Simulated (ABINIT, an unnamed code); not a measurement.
# MgS (F-43m): elastic constants by linear response, part 2 of 3

Aim: elastic and dielectric response of MgS (F-43m).

ABINIT 10.8.3; DFT LDA, scalar-relativistic, plane waves, PseudoDojo norm-conserving pseudopotentials.

So far. Step 3 (Relaxation): The volume changes by -3.7 % in this run and stands -3.7 % from the first cell. The relaxed cell has a = 5.596 Å (conventional setting).

## 6. Zone-centre response

The derivative of the wavefunctions by k comes first, since the response to a field is built on it; then the field and the displacements that symmetry doesn't supply are solved at q = 0. Strain perturbations add the elastic and piezoelectric tensors.

It reads the wavefunctions written in step 4.

Input file dfpt_gamma.abi:

```
ndtset 2

# common to the responses
getwfk_filepath "gso_WFK"
kptopt 2
nqpt 1
qpt 0.0 0.0 0.0
asr 0
chneut 0

# d/dk
rfelfd1 2
rfdir1 1 1 1
iscf1 -3
tolwfr1 1.0d-20

# displacements, field, strain
rfphon2 1
rfatpol2 1 2
rfdir2 1 1 1
rfelfd2 3
getddk2 1
rfstrs2 3
tolvrs2 1.0d-10
prtwf2 0

# basis, mesh and filling
ecut 51.0
ecutsm 3.0
ngkpt 6 6 6
nshiftk 4
shiftk 
    0.5 0.5 0.5
    0.5 0.0 0.0
    0.0 0.5 0.0
    0.0 0.0 0.5
istwfk *1
occopt 1
nband 8
nstep 100
diemac 9.0
prtebands 0
prtgsr 0
useylm 1

# cell and atoms
acell 3*1.0 Angstrom
rprim 
    -2.798123048 0.0 2.798123048
    0.0 2.798123048 2.798123048
    -2.798123048 2.798123048 0.0
ntypat 2
znucl 12 16
natom 2
typat 1 2
xred 
    0.0 0.0 0.0
    0.75 0.75 0.75
pp_dirpath "./pseudo"
pseudos "Mg.upf, S.upf"
```

On the command line:

```
$ OMP_NUM_THREADS=1 mpirun -n 4 abinit dfpt_gamma.abi > dfpt_gamma.log
```

Numbers of over 12 decimals in the logs are rounded to 6 here.

dfpt_gamma.abo, the main output file:

```text
[banners, grids, parts of the stress and lines that vanish by symmetry left out]
- input  file    -> dfpt_gamma.abi
- output file    -> dfpt_gamma.abo
- root for input  files -> dfpt_gammai
[...]
DATASET    1 : space group F-4 3 m (#216); Bravais cF (face-center cubic)
[...]
nfft =      125000          nkpt =         432
[...]
DATASET    2 : space group F-4 3 m (#216); Bravais cF (face-center cubic)
[...]
nfft =      125000          nkpt =         432
[...]
== DATASET  1 ==================================================================
[...]
cutoff_energies: {ecut:  51.0, pawecutdg:  -1.0, }
[...]
- 16.00000   6.00000  180309                  znucl, zion, pspdat
[...]
Perturbation : derivative vs k along direction   1
[...]
-ETOT  1  -18.883160950096     -1.888E+01 1.275E-01 0.000E+00
 ETOT  2  -18.899411233155     -1.625E-02 4.952E-04 0.000E+00
 ETOT  3  -18.899450950649     -3.972E-05 2.917E-06 0.000E+00
 ETOT  4  -18.899451096012     -1.454E-07 2.089E-08 0.000E+00
 ETOT  5  -18.899451096651     -6.390E-10 2.314E-10 0.000E+00
[...]
At SCF step   11   max residual=  9.99E-21 < tolwfr=  1.00E-20 =>converged.
[...]
Perturbation : derivative vs k along direction   2
[...]
-ETOT  1  -18.883160949856     -1.888E+01 1.275E-01 0.000E+00
[...]
At SCF step   11   max residual=  9.99E-21 < tolwfr=  1.00E-20 =>converged.
[...]
Perturbation : derivative vs k along direction   3
[...]
-ETOT  1  -18.883160949617     -1.888E+01 1.275E-01 0.000E+00
[...]
At SCF step   11   max residual=  9.99E-21 < tolwfr=  1.00E-20 =>converged.
[...]
1        1       1.1984422381    0.0000000000
     1        2      -0.5992211191   -0.0000000000
     1        3      -0.5992211191    0.0000000000
     2        1      -0.5992211191   -0.0000000000
     2        2       1.1984422381    0.0000000000
     2        3       0.5992211191   -0.0000000000
     3        1      -0.5992211191    0.0000000000
     3        2       0.5992211191   -0.0000000000
     3        3       1.1984422382   -0.0000000000
[...]
== DATASET  2 ==================================================================
[...]
cutoff_energies: {ecut:  51.0, pawecutdg:  -1.0, }
[...]
Perturbation : displacement of atom   1   along direction   1
[...]
-ETOT  1   5.288937     -1.485E+04 1.922E+01 3.920E+02
[...]
At SCF step   10       vres2   =  3.10E-12 < tolvrs=  1.00E-10 =>converged.
[...]
Perturbation : displacement of atom   2   along direction   1
[...]
-ETOT  1   4.254860     -3.945E+02 1.679E+00 4.661E+03
[...]
At SCF step   10       vres2   =  4.36E-11 < tolvrs=  1.00E-10 =>converged.
[...]
Perturbation : homogeneous electric field along direction   1
[...]
-ETOT  1  -69.607129816976     -6.961E+01 2.132E+00 7.194E+04
[...]
At SCF step   11       vres2   =  1.29E-11 < tolvrs=  1.00E-10 =>converged.
[...]
-ETOT  1   7.308843     -7.660E+01 4.175E-01 2.482E+04
[...]
At SCF step   10       vres2   =  5.02E-11 < tolvrs=  1.00E-10 =>converged.
[...]
-ETOT  1   7.308973     -7.660E+01 4.175E-01 2.482E+04
[...]
-ETOT  1   7.308728     -7.660E+01 4.175E-01 2.482E+04
[...]
-ETOT  1   1.761239     -4.627E+01 1.867E-01 9.122E+03
[...]
-ETOT  1   1.760938     -4.627E+01 1.867E-01 9.121E+03
[...]
At SCF step   10       vres2   =  8.17E-12 < tolvrs=  1.00E-10 =>converged.
[...]
-ETOT  1   1.761074     -4.627E+01 1.867E-01 9.122E+03
[...]
ETOT  9  0.562318     -6.381E-12 4.538E-14 1.086E-09
 ETOT 10  0.562318      9.948E-14 6.212E-16 8.223E-12
 At SCF step   10       vres2   =  8.22E-12 < tolvrs=  1.00E-10 =>converged.
[...]
Dielectric tensor, in cartesian coordinates,
[...]
1    4   1    4         4.2018079956        -0.0000000000
   1    4   2    4         0.0000000000        -0.0000000000
   1    4   3    4        -0.0000000000        -0.0000000000
   2    4   1    4        -0.0000000000        -0.0000000000
   2    4   2    4         4.2018079956        -0.0000000000
   2    4   3    4         0.0000000000        -0.0000000000
   3    4   1    4        -0.0000000000        -0.0000000000
   3    4   2    4        -0.0000000000        -0.0000000000
   3    4   3    4         4.2018079956        -0.0000000000
  Effective charges, in cartesian coordinates,
[...]
1    1   1    4         1.8742880347         0.0000000000
   2    1   1    4         0.0000000000         0.0000000000
   3    1   1    4        -0.0000000000         0.0000000000
   1    2   1    4        -1.8742648641         0.0000000000
   2    2   1    4         0.0000000000         0.0000000000
[...]
Effective charges, in cartesian coordinates,
[...]
Rigid-atom elastic tensor , in cartesian coordinates,
[...]
Rigid-atom proper piezoelectric tensor, in cartesian coordinates,
[...]
2    4   2    6        -0.0074470577         0.0000000000
   2    4   3    6         0.0000000000         0.0000000000
   3    4   1    5         0.0000000000         0.0000000000
   3    4   2    5         0.0000000000         0.0000000000
   3    4   3    5         0.0000000000         0.0000000000
   3    4   1    6         0.0000000000         0.0000000000
   3    4   2    6         0.0000000000         0.0000000000
   3    4   3    6        -0.0074470577         0.0000000000
  Phonon wavevector (reduced coordinates) :  0.00000  0.00000  0.00000
 Phonon energies in Hartree :
[...]
Phonon frequencies in cm-1    :
-  2.142714E+00  2.142714E+00  2.142714E+00  3.433280E+02  3.433280E+02
-  3.433280E+02
  Phonon at Gamma, with non-analyticity in the
[...]
Phonon energies in Hartree :
[...]
Phonon frequencies in cm-1    :
-  2.142714E+00  2.142714E+00  2.142729E+00  3.433280E+02  3.433280E+02
-  4.310277E+02
  Phonon at Gamma, with non-analyticity in the
[...]
Phonon energies in Hartree :
[...]
Phonon frequencies in cm-1    :
-  2.142714E+00  2.142714E+00  2.142729E+00  3.433280E+02  3.433280E+02
-  4.310277E+02
  Phonon at Gamma, with non-analyticity in the
[...]
Phonon energies in Hartree :
[...]
Phonon frequencies in cm-1    :
-  2.142714E+00  2.142714E+00  2.142729E+00  3.433280E+02  3.433280E+02
-  4.310277E+02
[...]
fcart2     0.0000000000E+00  0.0000000000E+00  0.0000000000E+00
           strten2     0.0000000000E+00  0.0000000000E+00  0.0000000000E+00
================================================================================
```

This step gave:

```
miss of the charge sum rule                                       : 2.32e-5 e
largest acoustic frequency at the zone centre before the sum rule : 2.14 cm⁻¹
highest optical zone-centre mode (no LO-TO term)                  : 343.3 cm⁻¹
lowest optical zone-centre mode                                   : 343.3 cm⁻¹
mean high-frequency dielectric constant                           : 4.202
largest Born charge in size (third of the trace)                  : 1.874 e
```

Born charge (rows field, columns displacement), before the sum rule (e), principal values of the symmetric part by kind of site:

```tsv
atom	atoms with these values	low	middle	high	mean
Mg1	1	1.87	1.87	1.87	1.87
S2	1	-1.87	-1.87	-1.87	-1.87
```

In full for Mg1:

```
1.87 0.00 0.00
0.00 1.87 0.00
0.00 0.00 1.87
```

High-frequency dielectric tensor:

```
4.20 0.00 0.00
0.00 4.20 0.00
0.00 0.00 4.20
```

The acoustic modes at Γ come out as far as 2.1 cm⁻¹ from zero, where they should vanish, a small numerical error; the Born charges miss their sum rule by 2.3e-5 e, which is good.

## 7. Zone-centre analysis

anaddb reads the merged derivatives, imposes the acoustic sum rule and charge neutrality, and adds the LO-TO term along chosen directions. Relaxed-ion constants follow from the clamped ones, the internal strain and the force constants.

Input file anaddb.abi:

```
ddb_filepath "gamma_DDB"
output_file "anaddb.abo"
outdata_prefix "anaddb"
asr 1
chneut 1
enunit 2
eivec 1
nph1l 1
qph1l 0.0 0.0 0.0 1.0
dieflag 3
nph2l 3
qph2l 
    1.0 0.0 0.0 0.0
    0.0 0.0 1.0 0.0
    1.0 1.0 1.0 0.0
elaflag 3
instrflag 1
piezoflag 3
```

Input file mrgddb.in:

```
gamma_DDB
merged
2
dfpt_gammao_DS2_DDB
gso_DDB
```

On the command line:

```
$ mrgddb < mrgddb.in > mrgddb.log
$ OMP_NUM_THREADS=1 anaddb anaddb.abi > anaddb.log
```

anaddb.abo, the main output file:

```text
[banners, grids, parts of the stress and lines that vanish by symmetry left out]
-outvars_anaddb: echo values of input variables ----------------------

 Flags :
[...]
Dielectric Tensor and Effective Charges
[...]
Effective charge tensors after
[...]
Phonon wavevector (reduced coordinates) :  0.00000  0.00000  0.00000
 Phonon energies in Hartree :
[...]
Phonon energies in meV     :
-  0.000000E+00  0.000000E+00  0.000000E+00  4.256615E+01  4.256615E+01
-  4.256615E+01
 Phonon frequencies in cm-1    :
-  0.000000E+00  0.000000E+00  0.000000E+00  3.433192E+02  3.433192E+02
-  3.433192E+02
 Phonon frequencies in Thz     :
-  0.000000E+00  0.000000E+00  0.000000E+00  1.029245E+01  1.029245E+01
-  1.029245E+01
 Phonon energies in Kelvin  :
-  0.000000E+00  0.000000E+00  0.000000E+00  4.939597E+02  4.939597E+02
-  4.939597E+02
[...]
-  1  0.00000000E+00  2.33764084E-07 -3.11955091E-03
-     0.00000000E+00  0.00000000E+00  0.00000000E+00
-  2  0.00000000E+00  2.33764084E-07 -3.11955092E-03
-     0.00000000E+00  0.00000000E+00  0.00000000E+00
[...]
-  1  0.00000000E+00  3.11955091E-03  2.33764084E-07
-     0.00000000E+00  0.00000000E+00  0.00000000E+00
-  2  0.00000000E+00  3.11955092E-03  2.33764084E-07
-     0.00000000E+00  0.00000000E+00  0.00000000E+00
[...]
-  1  3.11955092E-03  0.00000000E+00  0.00000000E+00
-     0.00000000E+00  0.00000000E+00  0.00000000E+00
-  2  3.11955092E-03  0.00000000E+00  0.00000000E+00
-     0.00000000E+00  0.00000000E+00  0.00000000E+00
[...]
-  1  1.71819352E-07  2.27958730E-07 -3.58316378E-03
-     0.00000000E+00  0.00000000E+00  0.00000000E+00
-  2 -1.30233560E-07 -1.72785409E-07  2.71592327E-03
-     0.00000000E+00  0.00000000E+00  0.00000000E+00
[...]
-  1  0.00000000E+00  3.58316379E-03  2.27959391E-07
-     0.00000000E+00  0.00000000E+00  0.00000000E+00
-  2  0.00000000E+00 -2.71592328E-03 -1.72785910E-07
-     0.00000000E+00  0.00000000E+00  0.00000000E+00
[...]
-  1  3.58316379E-03  0.00000000E+00  1.71818475E-07
-     0.00000000E+00  0.00000000E+00  0.00000000E+00
-  2 -2.71592328E-03  0.00000000E+00 -1.30232896E-07
-     0.00000000E+00  0.00000000E+00  0.00000000E+00
[...]
-     1          0.000000    -0.000000     0.000000     0.000000
-     2         -0.000000    -0.000000    -0.000000     0.000000
-     3         -0.000000     0.000000    -0.000000     0.000000
-     4          0.000126     0.000167    -2.625857     2.625857
-     5          0.000010     2.625857     0.000167     2.625857
-     6          2.625857    -0.000010     0.000126     2.625857
[...]
-   1     Real    0.0000E+00  0.0000E+00  0.0000E+00  0.0000E+00  0.0000E+00  0.0000E+00  0.0000E+00
[...]
-   2     Real    0.0000E+00  0.0000E+00  0.0000E+00  0.0000E+00  0.0000E+00  0.0000E+00  0.0000E+00
[...]
-   3     Real    0.0000E+00  0.0000E+00  0.0000E+00  0.0000E+00  0.0000E+00  0.0000E+00  0.0000E+00
[...]
-   4     Real    3.2050E-13  5.6416E-13  1.3939E-04  4.2522E-13 -6.6839E-09 -8.8677E-09  1.3939E-04
[...]
-   5     Real    0.0000E+00  1.3939E-04  5.6416E-13  5.3604E-10  3.4103E-14  8.8677E-09  1.3939E-04
[...]
-   6     Real    1.3939E-04  0.0000E+00  3.2050E-13 -5.3646E-10  6.6838E-09 -2.5724E-14  1.3939E-04
[...]
Phonon at Gamma, with non-analyticity in the
[...]
Phonon energies in Hartree :
[...]
Phonon energies in meV     :
-  0.000000E+00  0.000000E+00  0.000000E+00  4.256615E+01  4.256615E+01
-  5.343973E+01
 Phonon frequencies in cm-1    :
-  0.000000E+00  0.000000E+00  0.000000E+00  3.433192E+02  3.433192E+02
-  4.310205E+02
 Phonon frequencies in Thz     :
-  0.000000E+00  0.000000E+00  0.000000E+00  1.029245E+01  1.029245E+01
-  1.292167E+01
 Phonon energies in Kelvin  :
-  0.000000E+00  0.000000E+00  0.000000E+00  4.939597E+02  4.939597E+02
-  6.201424E+02
[...]
-  1  0.00000000E+00  2.33807683E-07 -3.11955091E-03
-     0.00000000E+00  0.00000000E+00  0.00000000E+00
-  2  0.00000000E+00  2.33807683E-07 -3.11955092E-03
-     0.00000000E+00  0.00000000E+00  0.00000000E+00
[...]
Phonon at Gamma, with non-analyticity in the
[...]
Phonon energies in Hartree :
[...]
Phonon energies in meV     :
-  0.000000E+00  0.000000E+00  0.000000E+00  4.256615E+01  4.256615E+01
-  5.343973E+01
 Phonon frequencies in cm-1    :
-  0.000000E+00  0.000000E+00  0.000000E+00  3.433192E+02  3.433192E+02
-  4.310205E+02
 Phonon frequencies in Thz     :
-  0.000000E+00  0.000000E+00  0.000000E+00  1.029245E+01  1.029245E+01
-  1.292167E+01
 Phonon energies in Kelvin  :
-  0.000000E+00  0.000000E+00  0.000000E+00  4.939597E+02  4.939597E+02
-  6.201424E+02
[...]
Phonon at Gamma, with non-analyticity in the
[...]
Phonon energies in Hartree :
[...]
Phonon energies in meV     :
-  0.000000E+00  0.000000E+00  0.000000E+00  4.256615E+01  4.256615E+01
-  5.343973E+01
 Phonon frequencies in cm-1    :
-  0.000000E+00  0.000000E+00  0.000000E+00  3.433192E+02  3.433192E+02
-  4.310205E+02
 Phonon frequencies in Thz     :
-  0.000000E+00  0.000000E+00  0.000000E+00  1.029245E+01  1.029245E+01
-  1.292167E+01
 Phonon energies in Kelvin  :
-  0.000000E+00  0.000000E+00  0.000000E+00  4.939597E+02  4.939597E+02
-  6.201424E+02
[...]
-  1  0.00000000E+00 -3.11955084E-03 -7.16662115E-07
-     0.00000000E+00  0.00000000E+00  0.00000000E+00
-  2  0.00000000E+00 -3.11955084E-03 -7.16661818E-07
-     0.00000000E+00  0.00000000E+00  0.00000000E+00
[...]
-  1  3.11955092E-03  0.00000000E+00  0.00000000E+00
-     0.00000000E+00  0.00000000E+00  0.00000000E+00
-  2  3.11955092E-03  0.00000000E+00  0.00000000E+00
-     0.00000000E+00  0.00000000E+00  0.00000000E+00
[...]
-  1  5.30172918E-04  2.22664364E-03 -2.75681656E-03
-     0.00000000E+00  0.00000000E+00  0.00000000E+00
-  2 -4.01854075E-04 -1.68772450E-03  2.08957857E-03
-     0.00000000E+00  0.00000000E+00  0.00000000E+00
[...]
-  1  2.87720209E-03 -1.89774426E-03 -9.79457829E-04
-     0.00000000E+00  0.00000000E+00  0.00000000E+00
-  2 -2.18082694E-03  1.43842931E-03  7.42397633E-04
-     0.00000000E+00  0.00000000E+00  0.00000000E+00
[...]
Direction                     Dielectric constant
[...]
Elastic Tensor (clamped ion) (unit:10^2GP):
[...]
Elastic Tensor (relaxed ion) (unit:10^2GP):
[...]
Calculation of the tensor related to piezoelectric effetc
[...]
Proper piezoelectric constants (clamped ion) (unit:c/m^2)
[...]
Increase cutoff energy or k-points sampling.
[...]
Proper piezoelectric constants (relaxed ion) (unit:c/m^2)
[...]
-0.00000000      0.33680229     -0.00000000
      0.00000000     -0.00000000      0.33680229
-
```

This step gave:

```yaml
miss_of_the_charge_sum_rule: 2.30e-5 e
mean_static_dielectric_constant: 6.623
highest_mode_moved_by_the_lo_to_term: 431.0 cm⁻¹
```

No LO-TO term; unit eigenvectors of the mass-weighted matrix, from anaddb's displacements. The modes at Γ (shares of kinetic energy by element, %):

```tsv
mode	frequency (cm⁻¹)	symmetry	Mg %	S %
1	0.0	acoustic	43	57
2	0.0	acoustic	43	57
3	0.0	acoustic	43	57
4	343.3	T2	57	43
5	343.3	T2	57	43
6	343.3	T2	57	43
```

Displacements in mode 4 (343.3 cm⁻¹), the largest set to 1:
```
Mg1  0.00  0.00 -1.00
S2   0.00  0.00  0.76
```

Trace of the oscillator strength, degenerate modes summed. Lines of the infrared spectrum (strongest = 100):

```tsv
position (cm⁻¹)	lines merged	IR intensity, relative
343	3	100
```

Static dielectric tensor (ions relaxed, fixed cell):

```
6.62 0.00 0.00
0.00 6.62 0.00
0.00 0.00 6.62
```

C, clamped ions (GPa):

```
74.59 54.79 54.79  0.00  0.00  0.00
54.79 74.59 54.79  0.00  0.00  0.00
54.79 54.79 74.59  0.00  0.00  0.00
 0.00  0.00  0.00 55.95  0.00  0.00
 0.00  0.00  0.00  0.00 55.95  0.00
 0.00  0.00  0.00  0.00  0.00 55.95
```

C, relaxed ions (GPa):

```
74.59 54.79 54.79  0.00  0.00  0.00
54.79 74.59 54.79  0.00  0.00  0.00
54.79 54.79 74.59  0.00  0.00  0.00
 0.00  0.00  0.00 28.80  0.00  0.00
 0.00  0.00  0.00  0.00 28.80  0.00
 0.00  0.00  0.00  0.00  0.00 28.80
```

Piezoelectric e, clamped ions (C/m²). Tensor:

```tsv
field along	xx	yy	zz	yz	xz	xy
x	0	0	0	-0.4261	0	0
y	0	0	0	0	-0.4261	0
z	0	0	0	0	0	-0.4261
```

Piezoelectric e, relaxed ions (C/m²). Tensor:

```tsv
field along	xx	yy	zz	yz	xz	xy
x	0	0	0	0.3368	0	0
y	0	0	0	0	0.3368	0
z	0	0	0	0	0	0.3368
```

The rule moves no optical mode by more than 0.1 cm⁻¹.

(Continued in part 3 of 3.)

[Host names and launcher messages were left out of these logs when they were recorded.]

[Logs are printed without paths, hosts, clocks, repeated set-up lines and the standing remarks that a program may print on its own settings, such as how far it seeks lower states.]

[Hosts, paths, dates, database ids (printed as entryN), source tags and the programs' standing remarks are cut or masked in the printed files.]
